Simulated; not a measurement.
## Magnetocrystalline anisotropy of FeI2

Spin–orbit coupling ties the moments of FeI2 to the lattice. Along which direction, and how strongly?

Program: an electronic-structure code. Level of theory: PBEsol; plane-wave spin-polarised DFT, collinear, default PAW files, self-consistent single point. Results are calculated unless marked as measured.

The database entry behind the starting cell has ideal inner coordinates that were not refined, so it need not match the best structure at ambient conditions.

### 1. Starting point

The structure is trigonal, space group P-3m1 (No. 164). Conventional cell: a = 4.040 Å, b = 4.040 Å, c = 6.750 Å, α = 90.00°, β = 90.00°, γ = 120.00°. Fe has 6 I at 2.88 Å nearest. Nearest to I lie 3 Fe at 2.88 Å. Farther neighbours and most contacts between anions are not listed.

### 2. Self-consistent state

The anisotropy is taken about the ferromagnetic state from the start «ferro +», the lowest with moments of 2 typed orders that finished; other orders were not tried. Wavevectors q are in fractions of the reciprocal vectors of the smallest cell of the crystal, not of the conventional one.

File input.yaml:

```yaml
crystal:
  lattice:
    - [4.04, 0.0, 0.0]
    - [-2.02, 3.4987426313, 0.0]
    - [0.0, 0.0, 6.75]
  atoms:
    - { symbol: Fe, position: [0.0, 0.0, 0.0], spin: 4.0 }
    - { symbol: I, position: [0.3333333333, 0.6666666667, 0.25] }
    - { symbol: I, position: [0.6666666667, 0.3333333333, 0.75] }
magnetization:
  spin_polarized: true
kpoints:
  mp_grid: { grid: [6, 6, 4] }
hamiltonian:
  xc: pbesol
scf:
  occupations: { method: fermi_dirac, width: 0.1 }
  lower_state_search: "off"
checkpoint:
  write: ground.run
  compress: false
  write_wavefunctions: false
  write_every: 100000
```

On the command line:

```console
> dft run input.yaml --threads 4 --pin off --max-ram 8192MiB --backend cpu --events-out ev --progress --plain --runs-dir out
```

Numbers of over 12 decimals in the logs are rounded to 6 here.

Output:

```text
Engine: dft, aarch64-unknown-linux-gnu
Pseudopotentials: kind: paw
Pseudopotential: Fe, paw, valence charge 16, recommended cutoff 420 eV (normal), Fe.paw
Pseudopotential: I, paw, valence charge 17, recommended cutoff 420 eV (normal), I.paw
Functional definition: PBEsol
  exchange = pbesol_x
  correlation = pbesol_c
Crystal: 3 atoms, lattice volume = 95.411 Å³
Basis set: ecut = 420 eV, 1883 PW (Γ)
Bands: 33, of which v1, the nominal top of the filled ones, is band 25 counted from 1 (24 counted from 0)
Symmetry: 12 space group operations
Space group: P-3m1 (ITA 164), of the structure as read, at distance tolerance 4.6e-5 Å
Magnetic group: BNS 164.85 (UNI 1315), of the structure as read, at distance tolerance 4.6e-5 Å
k-points: 24 of 144
Non-local potential: Fe, projectors of the file, l = 0: 3, l = 1: 2, l = 2: 3, l = 3: 1
Non-local potential: I, projectors of the file, l = 0: 2, l = 1: 2, l = 2: 2, l = 3: 2
PAW form: soft (Blöchl's): semilocal exchange-correlation on the pseudo side does not see the compensation charge
PAW frozen core: Fe, regenerated for the run's functional, and the local potential with it (the file was generated under x = pbe(κ = 0.804, μ = 0.219515), c = pbe(β = 0.066725))
PAW frozen core: I, regenerated for the run's functional, and the local potential with it (the file was generated under x = pbe(κ = 0.804, μ = 0.219515), c = pbe(β = 0.066725))
PAW one-centre angular grid: Fe, 590 points (default); XC on 64 Gauss nodes
PAW one-centre angular grid: I, 590 points (default); XC on 64 Gauss nodes
Initial density: superposition of atomic densities (chi_scale 0.1, normalization cell, long waves kept (reshape's long-wave potential 0.11 eV rms))
Starting moments: Σ|m| = 4 μB on 1 of 3 sites
Initial wavefunctions: pseudopotential atomic-orbital guess
Functional: x = pbesol(κ = 0.804, μ = 0.123457), c = pbesol(β = 0.046)
SCF iter   1: F=—  HF=-19320.615611 eV  |F-HF|=—  |Δ(HF+E_count)|=         —  Δρ=2.64e-1 (↑3.40e-2 ↓2.64e-1)  dr2=1.14e2  dr2_m=1.35e1  M=0.686 μB ∫|m|=0.771 μB  β_m=0.30  ethr=3.10e-3  ⟨swp⟩=7.4  Hψ=7129  notcnv=0
preconditioner: auto → Kerker (q_TF=auto, 2.450 Å⁻¹)  [metal: Δε(μ)=0.023 eV  Ē_g=9.749 eV  σ=0.100 eV  W_gap=0.06  n_scr=22 (ndim 8)  ℏωp=17.8 eV  f_vac=0.065  D(μ)=2.91/eV (n_scr^D=22)]
spin=Collinear: Kerker preconditioning applied to the charge; magnetization (m = ρ↑ − ρ↓) channel mixes plain (no charge-response kernel on spin).
SCF iter   2: F=—  HF=-19317.016863 eV  |F-HF|=—  |Δ(HF+E_count)|=    3.60e0  Δρ=9.08e-2 (↑9.08e-2 ↓7.22e-2)  dr2=1.69e1  dr2_m=1.12e-1  M=4.088 μB ∫|m|=4.128 μB  β_m=0.30  ethr=3.10e-3  ⟨swp⟩=4.2  Hψ=4158  notcnv=0  defer=66
SCF iter   3: F=—  HF=-19313.917629 eV  |F-HF|=—  |Δ(HF+E_count)|=    3.10e0  Δρ=3.44e-2 (↑3.44e-2 ↓2.81e-2)  dr2=2.39e0  dr2_m=2.02e-2  M=4.000 μB ∫|m|=4.015 μB  β_m=0.30  ethr=3.10e-3  ⟨swp⟩=3.9  Hψ=3910  notcnv=0  defer=12
SCF iter   4: F=—  HF=-19313.650213 eV  |F-HF|=—  |Δ(HF+E_count)|=   2.67e-1  Δρ=3.07e-2 (↑6.32e-3 ↓3.07e-2)  dr2=1.92e0  dr2_m=1.69e-1  M=3.774 μB ∫|m|=3.780 μB  β_m=0.30  ethr=3.10e-3  ⟨swp⟩=3.1  Hψ=3601  notcnv=0  defer=52
SCF iter   5: F=—  HF=-19313.475148 eV  |F-HF|=—  |Δ(HF+E_count)|=   1.75e-1  Δρ=5.14e-3 (↑5.14e-3 ↓4.32e-3)  dr2=6.52e-2  dr2_m=1.06e-2  M=3.999 μB ∫|m|=4.008 μB  β_m=0.30  ethr=3.10e-3  ⟨swp⟩=2.7  Hψ=2260  notcnv=0  defer=62
Mixer restart at iter 5: flushing history
spin-set hold released at iteration 5 (the charge has settled, or the pull on large starting moments outlasts its swing): the magnetisation degrees of freedom join the quasi-Newton model from the next iteration; the mixer history was flushed
SCF iter   6: F=—  HF=-19313.469646 eV  |F-HF|=—  |Δ(HF+E_count)|=   5.50e-3  Δρ=4.09e-3 (↑4.09e-3 ↓3.01e-3)  dr2=4.88e-2  dr2_m=6.73e-3  M=3.999 μB ∫|m|=4.009 μB  β_m=0.61  ethr=1.30e-4  ⟨swp⟩=2.0  Hψ=2012  notcnv=0  defer=62
SCF iter   7: F=—  HF=-19313.473759 eV  |F-HF|=—  |Δ(HF+E_count)|=   4.11e-3  Δρ=5.27e-3 (↑1.77e-3 ↓5.27e-3)  dr2=6.67e-2  dr2_m=3.94e-3  M=3.994 μB ∫|m|=4.005 μB  β_m=0.54  ethr=9.76e-5  ⟨swp⟩=2.1  Hψ=2092  notcnv=0  defer=62
SCF iter   8: F=—  HF=-19313.469352 eV  |F-HF|=—  |Δ(HF+E_count)|=   4.41e-3  Δρ=1.79e-3 (↑6.70e-4 ↓1.79e-3)  dr2=2.00e-2  dr2_m=5.92e-4  M=3.996 μB ∫|m|=4.010 μB  β_m=0.77  ethr=9.76e-5  ⟨swp⟩=2.0  Hψ=2161  notcnv=0  defer=62
SCF iter   9: F=—  HF=-19313.468125 eV  |F-HF|=—  |Δ(HF+E_count)|=   1.23e-3  Δρ=8.23e-4 (↑4.21e-4 ↓8.23e-4)  dr2=3.34e-3  dr2_m=1.66e-4  M=3.997 μB ∫|m|=4.012 μB  β_m=0.89  ethr=4.00e-5  ⟨swp⟩=1.1  Hψ=1753  notcnv=0  defer=60
SCF iter  10: F=—  HF=-19313.468483 eV  |F-HF|=—  |Δ(HF+E_count)|=   3.58e-4  Δρ=5.61e-4 (↑1.80e-4 ↓5.61e-4)  dr2=4.29e-4  dr2_m=5.52e-5  M=3.998 μB ∫|m|=4.012 μB  β_m=0.89  ethr=6.67e-6  ⟨swp⟩=2.0  Hψ=1943  notcnv=0  defer=60
SCF iter  11: F=—  HF=-19313.468518 eV  |F-HF|=—  |Δ(HF+E_count)|=   3.46e-5  Δρ=7.23e-5 (↑7.17e-5 ↓7.23e-5)  dr2=1.89e-5  dr2_m=1.05e-6  M=3.998 μB ∫|m|=4.012 μB  β_m=0.94  ethr=8.58e-7  ⟨swp⟩=2.5  Hψ=2891  notcnv=0  defer=60
SCF iter  12: F=—  HF=-19313.468529 eV  |F-HF|=—  |Δ(HF+E_count)|=   1.13e-5  Δρ=3.83e-5 (↑2.38e-5 ↓3.83e-5)  dr2=4.78e-6  dr2_m=2.45e-7  M=3.998 μB ∫|m|=4.012 μB  β_m=0.97  ethr=3.78e-8  ⟨swp⟩=2.0  Hψ=1969  notcnv=0  defer=60
SCF iter  13: F=—  HF=-19313.468534 eV  |F-HF|=—  |Δ(HF+E_count)|=   4.91e-6  Δρ=2.07e-5 (↑1.63e-5 ↓2.07e-5)  dr2=1.63e-6  dr2_m=1.20e-8  M=3.998 μB ∫|m|=4.012 μB  β_m=0.99  ethr=9.55e-9  ⟨swp⟩=2.3  Hψ=2325  notcnv=0  defer=60
SCF iter  14: F=-19313.468535 eV  HF=-19313.468535 eV  |F-HF|=1.47e-8  |Δ(HF+E_count)|=   6.31e-7  Δρ=3.75e-6 (↑3.64e-6 ↓3.75e-6)  dr2=5.89e-8  dr2_m=1.69e-9  M=3.998 μB ∫|m|=4.012 μB  ethr=2.00e-10  ⟨swp⟩=1.9  Hψ=4143  notcnv=0
SCF 1 converged in 14 iterations: F = -19313.468535 eV  dr2 = 5.89e-8
[...]
SCF converged after 14 iterations
Magnetization: 3.9976 μB (26.9988 up, 23.0012 down)
Absolute magnetization: 4.0126 μB (∫|ρ↑−ρ↓|, with the PAW one-centre terms)
Spin contamination: 0.0198 ħ² per cell (⟨S²⟩ above its minimum at these occupations)
Per-site moments (μB) at R_I (Å): [(3.465420, 1.187555), (0.159156, 1.187555), (0.159156, 1.187555)]
Free energy (F): -19313.468535 eV
Harris-Foulkes:  -19313.468535 eV  (|F-HF|=1.47e-8)
Internal energy: -19313.352086 eV  (E = F + TS)
E sigma→0 (E₀):  -19313.410310 eV
Entropy (-TS):   -0.116449 eV (-38.816 meV/atom)
Fermi energy:    7.545511 eV
--- Per-component energies (eV) ---
  E_band       = -1120.982883
  E_kinetic    = 717.339747
  E_local      = -7345.110587  (includes V_loc(G=0)·N_el)
  E_nonlocal   = 54.286158
  E_hartree    = 3496.382876
  E_xc         = -365.727560
  E_vxc        = -400.690609  (∫ρ·V_xc dr)
  E_paw        = -10813.525154  (= ΣΔE_a)
  E_vpaw       = -1139.572997  (= ΣTr[D̂ρ^β])
  E_aug_tail   = 0.000885  (compensation charges beyond the density's cutoff)
  E_ewald      = -5058.001936
  E_core_change = 1.003486  (= ΣΔE_core)
  E_smearing   = -0.116449  (= −TS)
  E_closure    = -0.000000  (closes the sum)
  Σ components = -19313.468535   (vs F -19313.468535, Δ=0.00e0)
```

Wall time 3.2 s (4 threads of Arm Neoverse V2, shared host); peak memory 0.44 GiB; 10 s of CPU time.

Site moment by atom:

```
atom  site moment (μB)
 Fe1              3.47
  I2              0.16
  I3              0.16
```

### 3. Anisotropy on a 8×8×4 mesh

Without spin–orbit coupling the computed energy does not depend on the moments' direction. This run adds it in second variation and turns the moments along several directions.

input.yaml, the sections that differ from step 2:

```yaml
crystal:
  lattice:
    - [4.04, 0.0, 0.0]
    - [-2.02, 3.4987426313, 0.0]
    - [0.0, 0.0, 6.75]
  atoms:
    - { symbol: Fe, position: [0.0, 0.0, 0.0], spin: 3.5 }
    - { symbol: I, position: [0.3333333333, 0.6666666667, 0.25] }
    - { symbol: I, position: [0.6666666667, 0.3333333333, 0.75] }
output:
  eigenstates:
    nscf_kmesh: { grid: [8, 8, 4] }
    top_band: c50
    magnetocrystalline_anisotropy: {}
checkpoint:
  read: ground.run
# magnetization, kpoints, hamiltonian, scf: as in step 2
```

Output:

```text
Warning: checkpoint.read: spin seed differs: saved …, current …; the loaded state replaces the seed-built initial guess (but the starting_ns of a DFT+U solve that opens without the state's occupation matrices), so the run may converge into the producing seed's basin, or, where the symmetry group that follows from this deck's starting moments and starting_ns does not hold the saved magnetisation, lose that magnetisation at its first build. Where atoms have moved since the state was saved, this difference can also decide whether moments are moved with them. A self-consistent run of this deck without the state starts from its starting moments and, under a DFT+U term, its starting_ns
[...]
Crystal: 3 atoms, lattice volume = 95.411 Å³
Basis set: ecut = 420 eV, 1883 PW (Γ)
Bands: 33, of which v1, the nominal top of the filled ones, is band 25 counted from 1 (24 counted from 0)
Symmetry: 12 space group operations
[...]
k-points: 24 of 144
[...]
Stability of the state it starts from, as read at its close in the collinear treatment: not read negative (Ritz values of 1 − χ₀K, real part plus size of imaginary part, from 0.64 to 0.80, by its mixing steps under the symmetry group of the SCF that read it); its run was given moments
Starting moments: Σ|m| = 3.5 μB on 1 of 3 sites; this step starts from the density that it was given
[...]
iter 1 solved again at ethr=5.12e-7 eV; its pass at ethr=3.10e-3 eV (dr2=2.56e-4 eV) is discarded
SCF iter   1: F=—  HF=-19313.468532 eV  |F-HF|=—  |Δ(HF+E_count)|=         —  Δρ=3.85e-6 (↑3.85e-6 ↓3.78e-6)  dr2=5.83e-8  dr2_m=2.22e-9  M=3.998 μB ∫|m|=4.012 μB  β_m=0.30  ethr=5.12e-7  ⟨swp⟩=3.1  Hψ=11065  notcnv=0
eigensolver tolerance schedule: the retry pair's looser diagonalisation over-reported the residual by 4394.64 of it (diagonalisation noise at 2.65 of the residual, at the tolerance the schedule requests for it); recorded, not acted on — ethr = c·dr2/N_el stays at c = 1.0e-1
[...]
SCF iter   2: F=—  HF=-19313.468535 eV  |F-HF|=—  |Δ(HF+E_count)|=   2.62e-6  Δρ=2.93e-6 (↑2.60e-6 ↓2.93e-6)  dr2=3.37e-8  dr2_m=1.23e-9  M=3.998 μB ∫|m|=4.012 μB  β_m=0.58  ethr=1.17e-10  ⟨swp⟩=7.3  Hψ=5944  notcnv=0
SCF iter   3: F=-19313.468535 eV  HF=-19313.468535 eV  |F-HF|=1.36e-9  |Δ(HF+E_count)|=   2.08e-8  Δρ=2.42e-6 (↑2.42e-6 ↓2.22e-6)  dr2=2.33e-8  dr2_m=1.90e-10  M=3.998 μB ∫|m|=4.012 μB  ethr=6.74e-11  ⟨swp⟩=1.0  Hψ=4748  notcnv=0
SCF 1 converged in 3 iterations: F = -19313.468535 eV  dr2 = 2.33e-8
[...]
NSCF: frozen V_eff on 35 k-points
Magnetocrystalline anisotropy: 0 of 35 k-points coupled
Magnetocrystalline anisotropy: 35 of 35 k-points coupled
SCF converged after 3 iterations
Magnetization: 3.9976 μB (26.9988 up, 23.0012 down)
Absolute magnetization: 4.0126 μB (∫|ρ↑−ρ↓|, with the PAW one-centre terms)
[...]
Per-site moments (μB) at R_I (Å): [(3.465425, 1.187555), (0.159156, 1.187555), (0.159156, 1.187555)]
Free energy (F): -19313.468535 eV
[...]
Internal energy: -19313.352087 eV  (E = F + TS)
E sigma→0 (E₀):  -19313.410311 eV
Entropy (-TS):   -0.116448 eV (-38.816 meV/atom)
Fermi energy:    7.545503 eV
[...]
--- Band table (eV; the first three rows and the last of 48) ---
  k-point 0 ↑: bands = [... 21 lower, 4.5007, 6.2844, 6.3703, 6.3703, 6.9516, 6.9516, 10.0062, 11.3195, ... 4 higher]
  k-point 1 ↑: bands = [... 21 lower, 4.5004, 5.5286, 6.2879, 6.2879, 7.0424, 7.0424, 10.7089, 11.4060, ... 4 higher]
  k-point 2 ↑: bands = [... 21 lower, 4.5002, 4.7147, 6.2210, 6.2210, 7.1179, 7.1179, 11.3998, 11.4483, ... 4 higher]
  k-point 23 ↓: bands = [... 21 lower, 5.2991, 7.6882, 7.6882, 7.7349, 8.7429, 8.7429, 11.8043, 12.3891, ... 4 higher]
```

Run time: 37 s. Hardware: 4 threads; peak memory 0.54 GiB; 2.4 min of CPU time.

Numbers from this step:

```yaml
free_energy: -19313.4685 eV
magnetization: 3.998 μB
symmetry_operations: 12
final_state: ferromagnetic
kernel_scale: 1.013
goldstone_residual: 0.01285
uniaxial_constants_k1_k2: -0.02783, -0.08764 meV
k1_k2_by_tetrahedra: -0.2760, 0.03033 meV
```

Force theorem, second variation; meV a cell from the first direction. Anisotropy, by row:

```
     x       y       z  energy (meV)  energy tetrahedra (meV)  beyond first order (meV)  on atom Fe1 (meV)  on atom I2 (meV)  on atom I3 (meV)
     0       0       1             0                        0                  0.001389                  0                 0                 0
     1       0       0       -0.1154                  -0.2456                   0.00186             0.2275          -0.09711          -0.09711
 0.866     0.5       0       -0.1155                  -0.2457                  0.001863             0.2275          -0.09722          -0.09722
0.7071       0  0.7071      -0.03582                  -0.1304                  0.001423              0.117          -0.02459          -0.02459
0.6124  0.3535  0.7071       -0.0334                  -0.1268                  0.001509             0.1153          -0.02149          -0.02149
```

Energies count from the first direction. A cell here is the cell of the run, with 3 atoms. «Beyond first order» is the run's estimate of what its approximation leaves out. The last columns give the parts found on single atoms, which need not add up to the whole.

The directions spread over 0.116 meV a cell, the easiest of those tried, (0.87, 0.50, 0.00), lying 90° from the conventional c axis. The largest of the run's measures of uncertainty (scatter between sub-meshes where computed, gap between the sums, terms beyond first order) is 0.130 meV.

### 4. Anisotropy on a 6×6×4 mesh

Differences of this size are sensitive to the sampling, so the pass is repeated on another mesh.

input.yaml: that of step 3 with these lines changed.

```diff
@@ -20,3 +20,3 @@
   eigenstates:
-    nscf_kmesh: { grid: [8, 8, 4] }
+    nscf_kmesh: { grid: [6, 6, 4] }
     top_band: c50
```

Output:

```text
[...]
Crystal: 3 atoms, lattice volume = 95.411 Å³
Basis set: ecut = 420 eV, 1883 PW (Γ)
Bands: 33, of which v1, the nominal top of the filled ones, is band 25 counted from 1 (24 counted from 0)
Symmetry: 12 space group operations
[...]
k-points: 24 of 144
[...]
SCF iter   3: F=-19313.468535 eV  HF=-19313.468535 eV  |F-HF|=1.36e-9  |Δ(HF+E_count)|=   2.08e-8  Δρ=2.42e-6 (↑2.42e-6 ↓2.22e-6)  dr2=2.33e-8  dr2_m=1.90e-10  M=3.998 μB ∫|m|=4.012 μB  ethr=6.74e-11  ⟨swp⟩=1.0  Hψ=4748  notcnv=0
SCF 1 converged in 3 iterations: F = -19313.468535 eV  dr2 = 2.33e-8
[...]
Magnetocrystalline anisotropy: 0 of 24 k-points coupled
Magnetocrystalline anisotropy: 24 of 24 k-points coupled
SCF converged after 3 iterations
Magnetization: 3.9976 μB (26.9988 up, 23.0012 down)
Absolute magnetization: 4.0126 μB (∫|ρ↑−ρ↓|, with the PAW one-centre terms)
[...]
Per-site moments (μB) at R_I (Å): [(3.465425, 1.187555), (0.159156, 1.187555), (0.159156, 1.187555)]
Free energy (F): -19313.468535 eV
[...]
Internal energy: -19313.352087 eV  (E = F + TS)
E sigma→0 (E₀):  -19313.410311 eV
Entropy (-TS):   -0.116448 eV (-38.816 meV/atom)
Fermi energy:    7.545503 eV
[...]
--- Band table (eV; the first three rows and the last of 48) ---
  k-point 0 ↑: bands = [... 21 lower, 4.5007, 6.2844, 6.3703, 6.3703, 6.9516, 6.9516, 10.0062, 11.3195, ... 4 higher]
  k-point 1 ↑: bands = [... 21 lower, 4.5004, 5.5286, 6.2879, 6.2879, 7.0424, 7.0424, 10.7089, 11.4060, ... 4 higher]
  k-point 2 ↑: bands = [... 21 lower, 4.5002, 4.7147, 6.2210, 6.2210, 7.1179, 7.1179, 11.3998, 11.4483, ... 4 higher]
  k-point 23 ↓: bands = [... 21 lower, 5.2991, 7.6882, 7.6882, 7.7349, 8.7429, 8.7429, 11.8043, 12.3891, ... 4 higher]
```

The job ended after 35 s (4 threads; peak memory 0.48 GiB).

Read from the output:

| Item | Value |
| --- | --- |
| free energy | -19313.4685 eV |
| magnetization | 3.998 μB |
| symmetry operations | 12 |
| final state | ferromagnetic |
| kernel scale | 1.014 |
| Goldstone residual | 0.01324 |
| uniaxial constants K1, K2 | 0.1459, -0.1625 meV |
| K1, K2 by tetrahedra | -1.142, 0.5574 meV |

Force theorem, second variation; meV a cell from the first direction. Anisotropy, by row:

```
     x       y       z  energy (meV)  energy tetrahedra (meV)  beyond first order (meV)  on atom Fe1 (meV)  on atom I2 (meV)  on atom I3 (meV)
     0       0       1             0                        0                  0.001457                  0                 0                 0
     1       0       0      -0.01658                  -0.5847                  0.001934             0.2328         -0.007477         -0.007477
 0.866     0.5       0      -0.01668                  -0.5846                  0.001937             0.2327         -0.007624         -0.007624
0.7071       0  0.7071       0.03232                  -0.4317                  0.001507             0.1178           0.04211           0.04211
0.6124  0.3535  0.7071       0.03494                  -0.4173                  0.001594             0.1162           0.04536           0.04536
```

The directions spread over 0.0516 meV a cell, the easiest of those tried, (0.87, 0.50, 0.00), lying 90° from the conventional c axis. The largest of the run's measures of uncertainty (scatter between sub-meshes where computed, gap between the sums, terms beyond first order) is 0.568 meV.

### 5. Convergence

```
 mesh  range of energies (meV a cell)  easiest, from c (°)  time
6×6×4                          0.0516                   90  35 s
8×8×4                           0.116                   90  37 s
```

### 6. What came out

```json
{
  "easiest direction tried": "(1.00, 0.00, 0.00) or (0.87, 0.50, 0.00)",
  "angle of the lowest from c": "90°",
  "spread of the directions' energies": "0.116 meV a cell"
}
```

**Reading.** On the finest mesh the easiest of the directions tried lies 90° from the c axis, and turning to the hardest one tried costs 0.116 meV a cell of 3 atoms; the run's largest measure of uncertainty is 0.130 meV. Between the last two meshes the direction of the smeared sum stays and the size goes from 0.0516 to 0.116 meV, so the size is not converged.

**Limits.** The anisotropy comes from the force theorem. The anisotropy from dipole–dipole forces, which matters for large moments, is not included. The cell is a database entry; whether it is the phase that this substance takes at low temperature was not checked, so the results belong to this structure alone. The program's own search for lower states was off in the run that this rests on. This state has no gap, for one spin at least. Whether the real crystal is a metal was not checked: correlation or a distortion that this level or cell lacks can open a gap in such compounds.

[Logs and program files are shortened in this print: banners, set-up blocks, solver, clock and traceback lines can be left out without a mark of their own.]

[Logs are printed without paths, hosts, clocks, repeated set-up lines and the standing remarks that a program may print on its own settings, such as how far it seeks lower states.]

[Hosts, paths, dates, database ids (printed as entryN), source tags and the programs' standing remarks are cut or masked in the printed files.]

[Where a cell is said to come from a database of computed structures, the database is the Materials Project.]
